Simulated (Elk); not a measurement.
# KF (Carobbiite): what the settings do to the optical spectrum

How far do the settings move the optical read-outs of KF (Carobbiite)?

Program: Elk 11.2.3 (patched build). Level of theory: DFT, PBE, all-electron APW+lo, Dirac cores, scalar-relativistic bands, independent-particle optical response without local fields. Results are calculated unless marked as measured.

This is a report of a sequence of runs, with most program output left out.

## Step 1: The structure

Symmetry: Fm-3m, No. 225, cubic system. The conventional cell has a = 5.344 Å, b = 5.344 Å, c = 5.344 Å, α = 90.00°, β = 90.00°, γ = 90.00°. Nearest to K lie 6 F at 2.67 Å. Nearest to F lie 6 K at 2.67 Å. Farther neighbours and most contacts between anions are not listed.

Structure file:

```cif
data_structure
_symmetry_space_group_name_H-M 'Fm-3m'
_symmetry_Int_Tables_number 225
_cell_length_a 5.3437
_cell_length_b 5.3437
_cell_length_c 5.3437
_cell_angle_alpha 90.000
_cell_angle_beta 90.000
_cell_angle_gamma 90.000
_cell_volume 152.59
loop_
_atom_site_label
_atom_site_type_symbol
_atom_site_symmetry_multiplicity
_atom_site_Wyckoff_symbol
_atom_site_fract_x
_atom_site_fract_y
_atom_site_fract_z
_atom_site_occupancy
K1 K 4 a 0.00000 0.00000 0.00000 1
F1 F 4 b 0.50000 0.00000 0.00000 1
```

## Step 2: Ground state

The self-consistent density comes first; it also tells whether there is a gap, which decides the occupations and the need for a Drude term.

This step: DFT, PBE, all-electron APW+lo, Dirac cores, scalar-relativistic bands, ground state (Elk 11.2.3 (patched build)).

Input file elk.in:

```
tasks
  0
  120

xctype
  20

nempty
  10

lorbcnd
  .true.

rgkmax
  7.0

swidth
  0.0018375

maxscl
  100

epsengy
  1e-05

sppath
  './'

avec
  0.0000000000 5.0490647461 5.0490647461
  5.0490647461 0.0000000000 5.0490647461
  5.0490647461 5.0490647461 0.0000000000

atoms
  2
  'K.in'
  1
  0.0000000000 0.0000000000 0.0000000000   0.000 0.000 0.000
  'F.in'
  1
  0.5000000000 0.5000000000 0.5000000000   0.000 0.000 0.000

ngridk
  8 8 8

vkloff
  0.5000 0.5000 0.5000
```

On the command line:

```
OMP_NUM_THREADS=2 elk
```

Elapsed: 12 s, on 2 threads of Arm Neoverse V2, shared host; peak memory 0.06 GiB.

Numbers from this step:

* total energy: -702.1 Ha
* Fermi energy: -0.3425 eV
* DOS at the Fermi level: 2.00e-9 states/eV/cell
* gap on the k-mesh: 6.337 eV
* direct gap on the mesh: 6.337 eV

There is a gap, 6.34 eV on this mesh (points off the mesh can give less), so no carriers' term is needed.

## Step 3: Independent particles

The spectrum is a sum over vertical transitions between filled and empty bands at the fixed density, so many empty bands are needed.

This step: DFT, PBE, all-electron APW+lo, Dirac cores, scalar-relativistic bands, independent-particle optical response without local fields (Elk 11.2.3 (patched build)).

elk.in: that of step 2 with these lines changed.

```diff
@@ -1,4 +1,6 @@
 tasks
-  0
-  120
+  121
+
+optcomp
+  1 1
 
@@ -17,9 +19,7 @@
 swidth
-  0.0018375
+  0.0110248
 
-maxscl
-  100
-
-epsengy
-  1e-05
+wplot
+  400 100 0
+  0.0 1.10248
```

On the command line:

```
OMP_NUM_THREADS=2 elk
```

Elapsed: 0.79 s, on 2 threads; peak memory 0.04 GiB; 1.6 s of CPU time.

Numbers from this step:

| Property | Result |
| --- | --- |
| electronic dielectric constant ε∞, mean over x, y and z (by symmetry where fewer were run) | 1.981 |

Sum at mesh points, not converged in k; values under the direct gap are tails of Lorentzian lines. The Im ε, E ∥ x by photon energy; read off at these points:

| photon energy (eV) | Im ε, E ∥ x |
| --- | --- |
| 0.0 | 0 |
| 1.0 | 0.00368 |
| 2.0 | 0.00787 |
| 3.0 | 0.0133 |
| 4.0 | 0.0217 |
| 5.0 | 0.0385 |
| 6.0 | 0.108 |
| 7.0 | 0.394 |
| 8.0 | 0.601 |
| 9.0 | 1.01 |
| 10.0 | 1.35 |
| 10.4 | 1.40 |
| 11.0 | 0.845 |
| 12.0 | 1.03 |
| 13.0 | 0.748 |
| 14.0 | 0.876 |
| 15.0 | 0.723 |
| 16.0 | 0.705 |
| 17.0 | 0.573 |
| 18.0 | 1.02 |
| 19.0 | 1.99 |
| 20.0 | 1.23 |
| 21.0 | 1.46 |
| 21.5 | 2.18 |
| 22.0 | 1.65 |
| 23.0 | 1.74 |
| 23.4 | 1.86 |
| 24.0 | 1.69 |
| 25.0 | 1.20 |
| 26.0 | 0.921 |
| 27.0 | 0.501 |
| 28.0 | 0.445 |
| 29.0 | 0.357 |

## Step 4: RPA with local fields

Local fields let the induced charge screen the field inside the cell, which as a rule lowers ε, most along directions where the density is uneven.

This step: DFT, PBE, all-electron APW+lo, Dirac cores, scalar-relativistic bands, RPA, optical limit (Elk 11.2.3 (patched build)).

elk.in: that of step 3 with these lines changed.

```diff
@@ -1,3 +1,9 @@
 tasks
-  121
+  320
+
+fxctype
+  1
+
+gmaxrf
+  3
```

On the command line:

```
OMP_NUM_THREADS=2 elk
```

The job ended after 4.6 min (2 threads; peak memory 0.35 GiB; 9 min of CPU time).

This step gave:

```
electronic dielectric constant ε∞, mean over x, y and z (by symmetry where fewer were run) : 1.834
```

The runs together. Im ε against photon energy; read off at these points:

| photon energy (eV) | base run | RPA with local fields |
| --- | --- | --- |
| 0.00 | 0 | - |
| 0.50 | 0.00181 | 0.00155 |
| 1.00 | 0.00368 | 0.00315 |
| 1.50 | 0.00568 | 0.00486 |
| 2.00 | 0.00787 | 0.00674 |
| 2.50 | 0.0104 | 0.00889 |
| 3.00 | 0.0133 | 0.0114 |
| 3.50 | 0.0170 | 0.0146 |
| 4.00 | 0.0217 | 0.0187 |
| 4.50 | 0.0283 | 0.0244 |
| 5.00 | 0.0385 | 0.0333 |
| 5.50 | 0.0574 | 0.0497 |
| 6.00 | 0.108 | 0.0941 |
| 6.50 | 0.258 | 0.225 |
| 7.00 | 0.394 | 0.343 |
| 7.50 | 0.489 | 0.424 |
| 8.00 | 0.601 | 0.518 |
| 8.50 | 0.799 | 0.677 |
| 9.00 | 1.01 | 0.856 |
| 9.50 | 1.21 | 1.04 |
| 10.00 | 1.35 | 1.19 |
| 10.35 | 1.41 | 1.29 |
| 10.42 | 1.40 | 1.30 |
| 10.50 | 1.37 | 1.29 |
| 11.00 | 0.845 | 0.829 |
| 11.50 | 0.809 | 0.716 |
| 12.00 | 1.03 | 0.968 |
| 12.08 | 1.03 | 0.994 |
| 12.50 | 0.828 | 0.883 |
| 13.00 | 0.748 | 0.703 |
| 13.50 | 0.832 | 0.746 |
| 14.00 | 0.876 | 0.789 |
| 14.50 | 0.771 | 0.717 |
| 15.00 | 0.723 | 0.675 |
| 15.50 | 0.795 | 0.788 |
| 16.00 | 0.705 | 0.693 |
| 16.50 | 0.697 | 0.685 |
| 17.00 | 0.573 | 0.516 |
| 17.50 | 0.640 | 0.483 |
| 18.00 | 1.02 | 0.577 |
| 18.50 | 1.67 | 0.790 |
| 18.90 | 2.01 | 0.998 |
| 19.00 | 1.99 | 1.01 |
| 19.50 | 1.77 | 0.964 |
| 20.00 | 1.23 | 0.779 |
| 20.50 | 1.01 | 0.492 |
| 21.00 | 1.46 | 0.443 |
| 21.50 | 2.18 | 0.510 |
| 22.00 | 1.65 | 0.588 |
| 22.50 | 1.59 | 0.558 |
| 23.00 | 1.74 | 0.535 |
| 23.40 | 1.86 | 0.598 |
| 23.50 | 1.83 | 0.610 |
| 24.00 | 1.69 | 0.682 |
| 24.50 | 1.47 | 0.787 |
| 25.00 | 1.20 | 0.904 |
| 25.50 | 1.04 | 1.12 |
| 26.00 | 0.921 | 1.33 |
| 26.50 | 0.629 | 1.64 |
| 27.00 | 0.501 | 1.41 |
| 27.50 | 0.428 | 0.994 |
| 28.00 | 0.445 | 0.824 |
| 28.50 | 0.400 | 0.762 |
| 29.00 | 0.357 | 0.827 |
| 29.50 | 0.297 | 0.898 |

ε∞ goes from 1.98 to 1.83, at 23 times the base run's time with the bands' step included (this step alone took 4.6 min, against 0.79 s).

## Step 5: ALDA kernel

ALDA on top of RPA lets exchange and correlation respond too.

This step: DFT, PBE, all-electron APW+lo, Dirac cores, scalar-relativistic bands, linear-response TDDFT with the ALDA kernel, optical limit (Elk 11.2.3 (patched build)).

elk.in: that of step 4 with these lines changed.

```diff
@@ -4,3 +4,3 @@
 fxctype
-  1
+  3
```

On the command line:

```
OMP_NUM_THREADS=2 elk
```

Run time: 4.5 min. Hardware: 2 threads; peak memory 0.35 GiB.

Numbers from this step:

```
electronic dielectric constant ε∞, mean over x, y and z (by symmetry where fewer were run) : 1.907
```

The Im ε has structure finer than the step of the table below, so its rows give means over 1 eV, whole bins alone (the curve runs from 0.075 to 29.9 eV). Peaks (eV: height): RPA with local fields 10.4: 1.30, 12.2: 1.01, 19.1: 1.01, 26.6: 1.65; ALDA kernel 10.2: 1.41, 11.9: 0.920, 19.0: 1.10, 26.4: 1.72.

The runs together. The Im ε by photon energy; means over each step:

| photon energy (eV) | RPA with local fields | ALDA kernel |
| --- | --- | --- |
| 1 | 0.00317 | 0.00378 |
| 2 | 0.00679 | 0.00816 |
| 3 | 0.0115 | 0.0140 |
| 4 | 0.0190 | 0.0234 |
| 5 | 0.0345 | 0.0440 |
| 6 | 0.111 | 0.151 |
| 7 | 0.337 | 0.472 |
| 8 | 0.525 | 0.728 |
| 9 | 0.864 | 1.12 |
| 10 | 1.18 | 1.36 |
| 11 | 0.903 | 0.900 |
| 12 | 0.909 | 0.847 |
| 13 | 0.742 | 0.677 |
| 14 | 0.770 | 0.777 |
| 15 | 0.713 | 0.714 |
| 16 | 0.715 | 0.722 |
| 17 | 0.544 | 0.577 |
| 18 | 0.599 | 0.696 |
| 19 | 0.956 | 1.05 |
| 20 | 0.758 | 0.758 |
| 21 | 0.460 | 0.497 |
| 22 | 0.571 | 0.664 |
| 23 | 0.556 | 0.714 |
| 24 | 0.690 | 0.899 |
| 25 | 0.925 | 1.17 |
| 26 | 1.35 | 1.57 |
| 27 | 1.37 | 1.22 |
| 28 | 0.840 | 0.775 |
| 29 | 0.823 | 0.815 |

Against “RPA with local fields”: ε∞ goes from 1.83 to 1.91, at about the same cost with the bands' step included (this step alone took 4.5 min, against 4.6 min).

## Step 6: RPA-bootstrap kernel with scissors of 0.5 eV

The RPA-bootstrap kernel takes its long-range strength once from the RPA dielectric constant, with no iteration.

This step: DFT, PBE, all-electron APW+lo, Dirac cores, scalar-relativistic bands, linear-response TDDFT with the rbo kernel, optical limit (Elk 11.2.3 (patched build)).

elk.in: that of step 5 with these lines changed.

```diff
@@ -4,3 +4,3 @@
 fxctype
-  3
+  212
 
@@ -31,2 +31,5 @@
 
+scissor
+  0.018375
+
 sppath
```

On the command line:

```
OMP_NUM_THREADS=2 elk
```

Wall time 4.4 min (2 threads); peak memory 0.19 GiB.

The run ended with an error.

The program's message: “Error(genvfxc): fxctype not defined : 212 0 0”

## Step 7: Ground state for the next step

The same ground state, with the settings of the next step.

This step: DFT, PBE, all-electron APW+lo, Dirac cores, scalar-relativistic bands, ground state (Elk 11.2.3 (patched build)).

elk.in: that of step 6 with these lines changed.

```diff
@@ -1,12 +1,4 @@
 tasks
-  320
-
-fxctype
-  212
-
-gmaxrf
-  3
-
-optcomp
-  1 1
+  1
+  120
 
@@ -25,10 +17,9 @@
 swidth
-  0.0110248
+  0.0018375
 
-wplot
-  400 100 0
-  0.0 1.10248
+maxscl
+  100
 
-scissor
-  0.018375
+epsengy
+  1e-05
 
@@ -52,3 +43,3 @@
 ngridk
-  8 8 8
+  5 5 5
```

On the command line:

```
OMP_NUM_THREADS=2 elk
```

Wall time 3.6 s (2 threads); peak memory 0.05 GiB.

Numbers from this step:

```
Fermi energy           : -0.3458 eV
gap on the k-mesh      : 6.527 eV
direct gap on the mesh : 6.527 eV
```

## Step 8: Coarser mesh, 5×5×5

A change of the response mesh tests the sum over the zone.

This step: DFT, PBE, all-electron APW+lo, Dirac cores, scalar-relativistic bands, independent-particle optical response without local fields (Elk 11.2.3 (patched build)).

elk.in: that of step 7 with these lines changed.

```diff
@@ -1,4 +1,6 @@
 tasks
-  1
-  120
+  121
+
+optcomp
+  1 1
 
@@ -17,9 +19,7 @@
 swidth
-  0.0018375
+  0.0110248
 
-maxscl
-  100
-
-epsengy
-  1e-05
+wplot
+  400 100 0
+  0.0 1.10248
```

On the command line:

```
OMP_NUM_THREADS=2 elk
```

Elapsed: 0.35 s, on 2 threads; peak memory 0.04 GiB; 0.74 s of CPU time.

This step gave:

- electronic dielectric constant ε∞, mean over x, y and z (by symmetry where fewer were run): 1.981

The sum runs over mesh points 0.41 Å⁻¹ apart with no interpolation, so peaks are partly noise of the mesh and static values carry its error.

The runs together. Table of Im ε by photon energy; read off at these points:

| photon energy (eV) | base run | coarser mesh, 5×5×5 |
| --- | --- | --- |
| 0.00 | 0 | 0 |
| 0.50 | 0.00181 | 0.00181 |
| 1.00 | 0.00368 | 0.00368 |
| 1.50 | 0.00568 | 0.00568 |
| 2.00 | 0.00787 | 0.00787 |
| 2.50 | 0.0104 | 0.0104 |
| 3.00 | 0.0133 | 0.0133 |
| 3.50 | 0.0170 | 0.0170 |
| 4.00 | 0.0217 | 0.0217 |
| 4.50 | 0.0283 | 0.0283 |
| 5.00 | 0.0385 | 0.0384 |
| 5.50 | 0.0574 | 0.0570 |
| 6.00 | 0.108 | 0.105 |
| 6.50 | 0.258 | 0.284 |
| 7.00 | 0.394 | 0.384 |
| 7.50 | 0.489 | 0.455 |
| 8.00 | 0.601 | 0.603 |
| 8.50 | 0.799 | 0.790 |
| 9.00 | 1.01 | 0.952 |
| 9.50 | 1.21 | 1.27 |
| 10.00 | 1.35 | 1.28 |
| 10.35 | 1.41 | 1.42 |
| 10.50 | 1.37 | 1.39 |
| 11.00 | 0.845 | 0.829 |
| 11.50 | 0.809 | 0.812 |
| 12.00 | 1.03 | 1.03 |
| 12.08 | 1.03 | 1.01 |
| 12.50 | 0.828 | 0.819 |
| 13.00 | 0.748 | 0.775 |
| 13.50 | 0.832 | 0.838 |
| 14.00 | 0.876 | 0.819 |
| 14.50 | 0.771 | 0.805 |
| 15.00 | 0.723 | 0.694 |
| 15.50 | 0.795 | 0.862 |
| 16.00 | 0.705 | 0.634 |
| 16.50 | 0.697 | 0.772 |
| 17.00 | 0.573 | 0.551 |
| 17.50 | 0.640 | 0.617 |
| 18.00 | 1.02 | 1.08 |
| 18.50 | 1.67 | 1.65 |
| 18.82 | 1.99 | 2.01 |
| 18.90 | 2.01 | 2.00 |
| 19.00 | 1.99 | 1.96 |
| 19.50 | 1.77 | 1.78 |
| 20.00 | 1.23 | 1.26 |
| 20.50 | 1.01 | 0.979 |
| 21.00 | 1.46 | 1.50 |
| 21.50 | 2.18 | 2.08 |
| 21.60 | 2.17 | 2.13 |
| 22.00 | 1.65 | 1.74 |
| 22.50 | 1.59 | 1.53 |
| 23.00 | 1.74 | 1.81 |
| 23.40 | 1.86 | 1.80 |
| 23.50 | 1.83 | 1.84 |
| 24.00 | 1.69 | 1.59 |
| 24.50 | 1.47 | 1.53 |
| 25.00 | 1.20 | 1.15 |
| 25.50 | 1.04 | 1.04 |
| 26.00 | 0.921 | 0.951 |
| 26.50 | 0.629 | 0.632 |
| 27.00 | 0.501 | 0.476 |
| 27.50 | 0.428 | 0.450 |
| 28.00 | 0.445 | 0.425 |
| 28.50 | 0.400 | 0.405 |
| 29.00 | 0.357 | 0.361 |
| 29.50 | 0.297 | 0.292 |

ε∞ stays at 1.98, in 32 % of the base run's time with the bands' step included (this step alone took 0.35 s, against 0.79 s). Some of the saving comes from restarting its ground state from the converged density.

## Step 9: Runs side by side

Missteps, static runs and runs along another axis are left out of this table.

Times include the step that made the bands; memory is that of the last step alone.

Times are for 2 threads of Arm Neoverse V2, shared host. The series side by side:

| no. | run | electronic dielectric constant ε∞, mean over x, y and z (by symmetry where fewer were run) | time | memory (GiB) |
| --- | --- | --- | --- | --- |
| 1 | independent particles | 1.981 | 12 s | 0.04 |
| 2 | RPA with local fields | 1.834 | 4.8 min | 0.35 |
| 3 | ALDA kernel | 1.907 | 4.7 min | 0.35 |
| 4 | coarser mesh, 5×5×5 | 1.981 | 4 s | 0.04 |

## Step 10: Outcome

- electronic dielectric constant ε∞, mean over x, y and z (by symmetry where fewer were run) (independent particles): 1.98

**Reading.** ε∞ moves most in “RPA with local fields” (-7 %) and “ALDA kernel, local fields included” (-4 %). It changes by under 1 % in “coarser mesh, 5×5×5”. On the mesh the gap is 6.34 eV and the least direct gap 6.34 eV. Across the runs of step 9 the electronic dielectric constant ε∞, mean over x, y and z (by symmetry where fewer were run) runs from 1.83 (RPA with local fields) to 1.98 (independent particles), while the wall time spans a factor of 73. In the base spectrum excitons and phonon-assisted transitions are missing, and so are local fields; PBE gaps are as a rule too small, which pulls the onset down and ε∞ up. In the base run the sum runs over mesh points 0.25 Å⁻¹ apart with no interpolation, so peaks are partly noise of the mesh and static values carry its error. The mesh is shifted off Γ, so gaps read from it can miss the band edges. Besides steps told in other documents, this task had 1 step that the program refused or didn't finish; those not told in a step above aren't shown.

[Machine, clock and banner lines and Python warnings are left out of the logs.]

[Logs are printed without paths, hosts, clocks, repeated set-up lines and the standing remarks that a program may print on its own settings, such as how far it seeks lower states.]

[Hosts, paths, dates, database ids (printed as entryN), source tags and the programs' standing remarks are cut or masked in the printed files.]
